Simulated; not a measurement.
# The false plateau in GW convergence: La2O3 (P-3m1), part 2 of 2

Aim: vary empty bands and screening cutoff apart and together in G0W0 on La2O3 (P-3m1).

G0W0 on PBE, plane waves, PAW; PAW set soft_1. Known limits of the many-body steps: not at the basis limit; f levels unsure; no spin-orbit coupling; coarse k mesh.

So far. Step 7 (341 empty bands, screening to 150 eV): The G0W0 gap on the mesh is 5.407 eV.

## (8) 605 empty bands, screening to 220 eV

Input file input.yaml:

```yaml
crystal:
  lattice:
    - [3.930777878, 0.0, 0.0]
    - [-1.965388939, 3.404153499, 0.0]
    - [0.0, 0.0, 6.11195352]
  atoms:
    - { symbol: La, position: [0.66666667, 0.33333333, 0.75376432] }
    - { symbol: La, position: [0.33333333, 0.66666667, 0.24623568] }
    - { symbol: O, position: [0.66666667, 0.33333333, 0.35410935] }
    - { symbol: O, position: [0.33333333, 0.66666667, 0.64589065] }
    - { symbol: O, position: [0.0, 0.0, 0.0] }
kpoints:
  mp_grid: { grid: [6, 6, 2] }
hamiltonian:
  xc: pbe
  pseudopotentials: { kind: paw, paw: { folder: soft_1 } }
scf:
  occupations: { method: fixed }
gw:
  n_empty_bands: 605
  ecut_chi: 220
  qp_bands: [v2, c2]
  qp_kpoints: band_edges
  screening: { model: contour_deformation }
```

On the command line:

```sh
> dft run input.yaml --threads 2 --pin off --max-ram 92160MiB --backend cuda --events-out ev --progress --plain --runs-dir out --devices 1 --max-vram 13GiB
```

Numbers of over 12 decimals in the logs are rounded to 6 here.

Log:

```text
GPUs: using 1 of 1 available (devices: 1).
[...]
GPU FFT provider: cuFFT
GPU libraries: cuBLAS 13.8.2, cuFFT 12.4.0, cuSOLVER 12.3.4
Crystal: 5 atoms, lattice volume = 81.784 Å³
Basis set: ecut = 420 eV, 1641 PW (Γ)
Bands: 25, of which v1, the nominal top of the filled ones, is band 20 counted from 1 (19 counted from 0)
Symmetry: 12 space group operations
[...]
k-points: 14 of 72
[...]
12    22     14.3496   -14.6426    -7.4296   -24.6312  0.7556    17.0657    16.9086  root ?
    13    19      9.3652   -24.8864     4.1096   -20.0414  0.7360     8.6214     8.6297  root
    13    20      9.4183   -25.5205     3.9947   -20.8061  0.7471     8.6915     8.6986  root
    13    21     13.8822   -11.6866    -5.6496   -18.9903  0.7859    15.5771    15.5364  root
    13    22     14.4542   -13.6893    -7.0927   -23.1010  0.7607    16.8953    16.7732  root ?
[key lines of the parts left out:]
SCF converged after 10 iterations
Free energy (F): -14212.485491 eV
Fermi energy:    9.643994 eV
```

Elapsed: 46 s, on 1 × NVIDIA H100 80GB HBM3 (shared by 6 runs) with 2 threads of AMD EPYC 7R13 (Zen 3), shared host; peak memory 2 GiB.

The G0W0 gap on the mesh is 5.475 eV.

## (9) 185 empty bands, screening to 300 eV

Edit input.yaml of step 8 so:

```diff
@@ -19,4 +19,4 @@
 gw:
-  n_empty_bands: 605
-  ecut_chi: 220
+  n_empty_bands: 185
+  ecut_chi: 300
   qp_bands: [v2, c2]
```

Log:

```text
GPUs: using 1 of 1 available (devices: 1).
[...]
GPU FFT provider: cuFFT
GPU libraries: cuBLAS 13.8.2, cuFFT 12.4.0, cuSOLVER 12.3.4
Crystal: 5 atoms, lattice volume = 81.784 Å³
Basis set: ecut = 420 eV, 1641 PW (Γ)
Bands: 25, of which v1, the nominal top of the filled ones, is band 20 counted from 1 (19 counted from 0)
Symmetry: 12 space group operations
[...]
k-points: 14 of 72
[...]
12    22     14.3496   -14.6426    -7.2387   -24.6312  0.7545    17.2901    17.0995  root ?
    13    19      9.3652   -24.8864     4.4393   -20.0414  0.7348     8.9570     8.9595  root
    13    20      9.4183   -25.5205     4.3400   -20.8061  0.7462     9.0421     9.0439  root
    13    21     13.8822   -11.6866    -5.4440   -18.9903  0.7853    15.7953    15.7419  root
    13    22     14.4542   -13.6893    -6.8980   -23.1010  0.7598    17.1183    16.9679  root ?
[key lines of the parts left out:]
SCF converged after 10 iterations
Free energy (F): -14212.485491 eV
Fermi energy:    9.643994 eV
```

The job ended after 18 s (1 × NVIDIA H100 80GB HBM3 (shared by 6 runs) with 2 threads; peak memory 2.8 GiB).

The G0W0 gap on the mesh is 5.343 eV.

## (10) 964 empty bands, screening to 300 eV

Edit input.yaml of step 9 so:

```diff
@@ -19,3 +19,3 @@
 gw:
-  n_empty_bands: 185
+  n_empty_bands: 964
   ecut_chi: 300
```

Log:

```text
GPUs: using 1 of 1 available (devices: 1).
[...]
GPU FFT provider: cuFFT
GPU libraries: cuBLAS 13.8.2, cuFFT 12.4.0, cuSOLVER 12.3.4
Crystal: 5 atoms, lattice volume = 81.784 Å³
Basis set: ecut = 420 eV, 1641 PW (Γ)
Bands: 25, of which v1, the nominal top of the filled ones, is band 20 counted from 1 (19 counted from 0)
Symmetry: 12 space group operations
[...]
k-points: 14 of 72
[...]
12    22     14.3496   -14.6426    -7.4620   -24.6312  0.7554    17.0275    16.8762  root ?
    13    19      9.3652   -24.8864     4.0276   -20.0414  0.7345     8.5374     8.5478  root
    13    20      9.4183   -25.5205     3.9036   -20.8061  0.7457     8.5985     8.6075  root
    13    21     13.8822   -11.6866    -5.6892   -18.9903  0.7855    15.5352    15.4968  root
    13    22     14.4542   -13.6893    -7.1261   -23.1010  0.7605    16.8571    16.7398  root ?
[key lines of the parts left out:]
SCF converged after 10 iterations
Free energy (F): -14212.485491 eV
Fermi energy:    9.643994 eV
```

Elapsed: 70 s, on 1 × NVIDIA H100 80GB HBM3 (shared by 6 runs) with 2 threads; peak memory 3.4 GiB; 1.9 min of CPU time.

The G0W0 gap on the mesh is 5.520 eV.

## (11) The grid

Start PBE, 6×6×2 mesh. Times are wall times on 1 × NVIDIA H100 80GB HBM3 (shared by 6 runs) with 2 threads of AMD EPYC 7R13 (Zen 3), shared host, good to a factor of about two.

| cutoff (eV) | plane waves at q = 0 | bands summed | gap (eV) | Σc valence (eV) | Σc conduction (eV) | time |
| --- | --- | --- | --- | --- | --- | --- |
| 50 | 67 | 85 | 5.457 | 4.71 | -4.12 | 9.2 s |
| 50 | 67 | 361 | 5.348 | 4.43 | -4.50 | 22 s |
| 100 | 183 | 205 | 5.346 | 4.43 | -4.51 | 16 s |
| 100 | 183 | 984 | 5.372 | 4.25 | -4.65 | 62 s |
| 150 | 313 | 85 | 5.333 | 4.83 | -4.12 | 9.2 s |
| 150 | 313 | 361 | 5.407 | 4.23 | -4.64 | 24 s |
| 220 | 603 | 625 | 5.475 | 4.08 | -4.72 | 46 s |
| 300 | 965 | 205 | 5.343 | 4.42 | -4.52 | 18 s |
| 300 | 965 | 984 | 5.520 | 3.99 | -4.76 | 70 s |

## (12) Results

- 85 bands, 50 eV: 5.457 eV
- 361 bands, 50 eV: 5.348 eV
- 205 bands, 100 eV: 5.346 eV
- 984 bands, 100 eV: 5.372 eV
- 85 bands, 150 eV: 5.333 eV
- 361 bands, 150 eV: 5.407 eV
- 625 bands, 220 eV: 5.475 eV
- 205 bands, 300 eV: 5.343 eV
- 984 bands, 300 eV: 5.520 eV
- estimated limit along the diagonal: 5.60 eV
- mesh and start: 6×6×2, PBE

In words: At 50 eV, going from 85 to 361 bands moves the gap by −0.11 eV. At 100 eV, going from 205 to 984 bands moves the gap by +0.03 eV. At 150 eV, going from 85 to 361 bands moves the gap by +0.07 eV. At 300 eV, going from 205 to 984 bands moves the gap by +0.18 eV. At 85 bands, raising the cutoff from 50 to 150 eV moves it by −0.12 eV. At 361 bands, raising the cutoff from 50 to 150 eV moves it by +0.06 eV. At 205 bands, raising the cutoff from 100 to 300 eV moves it by −0.003 eV. At 984 bands, raising the cutoff from 100 to 300 eV moves it by +0.15 eV. Along the diagonal, where both rise together, the two highest rungs point to 5.60 eV. Gaps are over the mesh's points; an edge off the mesh would be missed. A low cutoff hides what high bands add, so a band series at one cutoff can look settled before the gap is. The 6×6×2 mesh is coarse for this cell (its supercell is 12 Å along the shortest edge). The RPA ε∞ on it, from the PBE start, is 4.52 and 4.60; such meshes misread the long-range screening, most where the gap is narrow. Empty 4f levels lie among the conduction bands. Their place in the start is unsure; it enters the screening, and the edge itself where they lie low. The many-body steps are scalar-relativistic: spin-orbit coupling is not in them.

[Paths, hosts, dates, memory and timing lines, banners, echoed tables and standing remarks are left out of the program output.]

[Logs are printed without paths, hosts, clocks, repeated set-up lines and the standing remarks that a program may print on its own settings, such as how far it seeks lower states.]

[Runs of the session that timed out or met a known fault of the program may be left out.]

[Cells called generated may have been cut or substituted from an entry of the Crystallography Open Database or the Materials Project.]

[Hosts, paths, dates, database ids (printed as entryN), source tags and the programs' standing remarks are cut or masked in the printed files.]
